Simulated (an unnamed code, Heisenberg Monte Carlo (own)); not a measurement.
## CrTe: the spin model worked by hand

The couplings of CrTe come from one DFT run. What ordering temperature do they give in mean field, and can the program's values be reproduced by hand?

Main program and level: unnamed code; PBE with U = 3.5 eV on Cr d; plane-wave spin-polarised DFT, collinear, PAW, exchange couplings from one run's states; PAW set soft_1.

**What experiment says.**

For CrTe, NiAs-type hexagonal (bulk CrTe grown from CrCl3 and Te), “Strong intrinsic room-temperature ferromagnetism in freestanding non-van der Waals ultrathin 2D crystals” (2021, pmc:8478980) gives, by vibrating sample magnetometry: ordering temperature (Curie temperature, bulk) about 343 K.

## Step 1: The structure

It takes space group P6_3/mmc (No. 194, hexagonal). The conventional cell has a = 3.981 Å, b = 3.981 Å, c = 6.211 Å, α = 90.00°, β = 90.00°, γ = 120.00°. Nearest to Cr lie 6 Te at 2.77 Å and 2 Cr at 3.11 Å. Nearest to Te lie 6 Cr at 2.77 Å. Farther neighbours and most contacts between anions are not listed.

## Step 2: What the run gave

input.yaml

```yaml
crystal:
  lattice:
    - [3.981, 0.0, 0.0]
    - [-1.9905, 3.4476471325, 0.0]
    - [0.0, 0.0, 6.211]
  atoms:
    - { symbol: Cr, position: [0.0, 0.0, 0.0], spin: 3.9 }
    - { symbol: Cr, position: [0.0, 0.0, 0.5], spin: 3.9 }
    - { symbol: Te, position: [0.3333333333, 0.6666666667, 0.25] }
    - { symbol: Te, position: [0.6666666667, 0.3333333333, 0.75] }
magnetization:
  spin_polarized: true
kpoints:
  mp_grid: { grid: [8, 8, 4] }
  band_path:
    path:
      - [0.0, 0.0, 0.0]
      - [0.5, 0.0, 0.0]
      - [0.3333333333, 0.3333333333, 0.0]
      - [0.0, 0.0, 0.0]
      - [0.0, 0.0, 0.5]
      - [0.5, 0.0, 0.5]
      - [0.3333333333, 0.3333333333, 0.5]
    npoints: 11
hamiltonian:
  xc: pbe
  hubbard:
    sites: [{ species: Cr, l: d, u_eff: 3.5, starting_ns: occupation_matrices }]
    projectors: ortho-atomic
  pseudopotentials: { kind: paw, paw: { folder: soft_1 } }
scf:
  occupations: { method: fermi_dirac, width: 0.05 }
  lower_state_search: "off"
output:
  write_bands: true
  eigenstates:
    nscf_kmesh: { grid: [10, 10, 6] }
    top_band: c60
    exchange_couplings: { magnetic: [{ species: Cr }] }
checkpoint:
  read: ground.run
```

Command:

```sh
> dft run input.yaml --threads 4 --pin off --max-ram 8192MiB --backend cpu --events-out ev --progress --plain --runs-dir out
```

Numbers of over 12 decimals in the logs are rounded to 6 here.

The log of the run:

```text
[...]
k-point 1 ↑: bands = [... 26 lower, 9.6879, 9.6879, 10.4486, 10.4486, 11.4927, 11.9669, 13.0670, 13.0670, ... 7 higher]
  k-point 2 ↑: bands = [... 26 lower, 9.9832, 9.9832, 9.9832, 9.9832, 11.0920, 11.0920, 14.0924, 14.0924, ... 7 higher]
  k-point 29 ↓: bands = [... 26 lower, 15.7265, 15.7265, 16.4468, 16.4468, 16.9205, 16.9205, 17.2071, 17.2071, ... 7 higher]
Occupation matrices written to <dir>
[key lines of the parts left out:]
SCF converged after 10 iterations
Magnetization: 8.0000 μB (34.0000 up, 26.0000 down)
Free energy (F): -20712.690055 eV
Fermi energy:    13.154484 eV
```

Run time: 15 min. Hardware: 4 threads of Arm Neoverse N1, shared host; peak memory 2.3 GiB.

This run about the ferromagnetic state, at constrained moments, gave the couplings below. The convention is E = −Σ J_ij e_i·e_j over ordered pairs of unit vectors, so every pair counts twice and J > 0 favours parallel moments. The Cr atoms that carry the moments see the same couplings, so one of them stands for all; s is +1 for neighbours whose moment is parallel in this state and −1 for opposed ones.

```csv
distance (Å),neighbours z,s,J (meV)
3.11,2,+1,-12.9
3.98,6,+1,2.88
5.05,12,+1,5.77
6.21,2,+1,1.2
6.90,6,+1,0.111
7.38,12,+1,0.936
7.56,12,+1,0.478
7.96,6,+1,0.264
8.55,12,+1,0.18
9.28,6,+1,0.124
9.28,6,+1,1.66
9.32,2,+1,0.167
10.10,12,+1,0.244
```

Shells beyond 10.10 Å are left out: from this cut on the running sum stays, over the next shells, within 2.5 % of the sum out to 11.6 Å, so closeness to the program's value is partly built in; the exercise shows the formula.

## Step 3: The molecular field

Replace the neighbours of one spin by their thermal mean, ⟨e_j⟩ = s_j m ẑ. Since each pair enters the energy twice, the spin feels E = −h e_z with h = 2 J₀ m and J₀ = Σ z s J. A classical unit vector in this field has m = L(h/k_BT), and the Langevin function starts as L(x) ≈ x/3. A solution with m ≠ 0 first appears where 2 J₀/(3 k_BT) = 1.

| distance (Å) | z × s × J | term (meV) | running J₀ (meV) | 2 J₀/3k_B (K) |
| --- | --- | --- | --- | --- |
| 3.11 | 2 × (+1) × (-12.9) | -25.8 | -25.8 | -200 |
| 3.98 | 6 × (+1) × (2.88) | 17.3 | -8.52 | -65.9 |
| 5.05 | 12 × (+1) × (5.77) | 69.2 | 60.7 | 470 |
| 6.21 | 2 × (+1) × (1.2) | 2.4 | 63.1 | 488 |
| 6.90 | 6 × (+1) × (0.111) | 0.666 | 63.8 | 493 |
| 7.38 | 12 × (+1) × (0.936) | 11.2 | 75.0 | 580 |
| 7.56 | 12 × (+1) × (0.478) | 5.74 | 80.8 | 625 |
| 7.96 | 6 × (+1) × (0.264) | 1.58 | 82.3 | 637 |
| 8.55 | 12 × (+1) × (0.18) | 2.16 | 84.5 | 654 |
| 9.28 | 6 × (+1) × (0.124) | 0.744 | 85.2 | 659 |
| 9.28 | 6 × (+1) × (1.66) | 9.96 | 95.2 | 737 |
| 9.32 | 2 × (+1) × (0.167) | 0.334 | 95.5 | 739 |
| 10.10 | 12 × (+1) × (0.244) | 2.93 | 98.5 | 762 |

With k_B = 0.08617 meV/K: T = 2 × 98.46 / (3 × 0.08617) = 762 K. The program, summing all shells, gives 763 K.

## Step 4: Energies of other orders

The energy of a collinear order is −Σ z s J a spin, with the signs s of that order. Summed by program over every pair out to 11.6 Å, against the free energies of self-consistent runs at a smearing of 0.05 eV (meV a magnetic atom, above «ferro ++»; q in fractions of the reciprocal vectors of the smallest cell):

| typed order | from the couplings | self-consistent | largest moment (μB) |
| --- | --- | --- | --- |
| antiferro q=(0,0,1/2) +−+− | 108 | 136 | 3.85 |
| antiferro q=(0,1/2,0) +−−+ | 57.3 | 138 | 3.82 |
| antiferro q=(0,1/2,0) +−+− | 155 | 207 | 3.81 |
| antiferro +− | 106 | 290 | 3.82 |

## Step 5: Results

- J₀ from the table: 98.5 meV
- mean-field temperature by hand: 762 K
- mean-field temperature of the program: 763 K

In words: The table gives J₀ = 98.5 meV and a mean-field temperature of 762 K, 0.14 % from the program's value. Summed by distance, the neighbours at 5.05 Å support the order most, with 69.2 meV. The negative terms, 1 of 13, work against the order and lower J₀ by 25.8 meV together. The couplings miss the energies of the other orders by up to 63 %; leaving out the last 1 Å of pairs moves the sums by up to 2.34 meV. Fluctuations lower the estimate: 668 K by Tyablikov, 602 K by Monte Carlo (own code), smoothed heat-capacity peak and 672 K by its susceptibility peak, against 763 K in mean field. Possible causes of the miss against experiment: the U used is a customary value.

To bear in mind: The temperatures are classical; quantum spins would order higher and widen every miss. On simple test lattices, Monte Carlo cells of this size put the heat-capacity peak about 5 % under the transition. This exercise is set only for crystals whose listed pairs give the program's mean-field value within 4 %, so that agreement is no test of the method. Temperatures are for classical spins of fixed length. The cell is a database entry; whether it is the phase that this substance takes at low temperature was not checked, so the results belong to this structure alone. The program's own search for lower states was off in the run that this rests on. This state has no gap, for one spin at least. Whether the real crystal is a metal was not checked: correlation or a distortion that this level or cell lacks can open a gap in such compounds, and a U can create order in a metal.

Comparison with the measured values:

```
                quantity  measured  mean field, by hand      Tyablikov  Monte Carlo (own code), smoothed heat-capacity peak  its susceptibility peak
ordering temperature (K)       343       762 (+122.1 %)  668 (+94.9 %)                                        602 (+75.6 %)            672 (+95.9 %)
```

Measured values from pmc:8478980 (2021).

Verdict: For the ordering temperature, of the levels listed nearest comes Monte Carlo (own code), smoothed heat-capacity peak (+75.6 %, a clear miss) and farthest mean field, by hand (+122.1 %, a clear miss). No cell relaxation is part of this session.

[Logs and program files are shortened in this print: banners, set-up blocks, solver, clock and traceback lines can be left out without a mark of their own.]

[Logs are printed without paths, hosts, clocks, repeated set-up lines and the standing remarks that a program may print on its own settings, such as how far it seeks lower states.]

[Hosts, paths, dates, database ids (printed as entryN), source tags and the programs' standing remarks are cut or masked in the printed files.]

[Where a cell is said to come from a database of computed structures, the database is the Materials Project.]
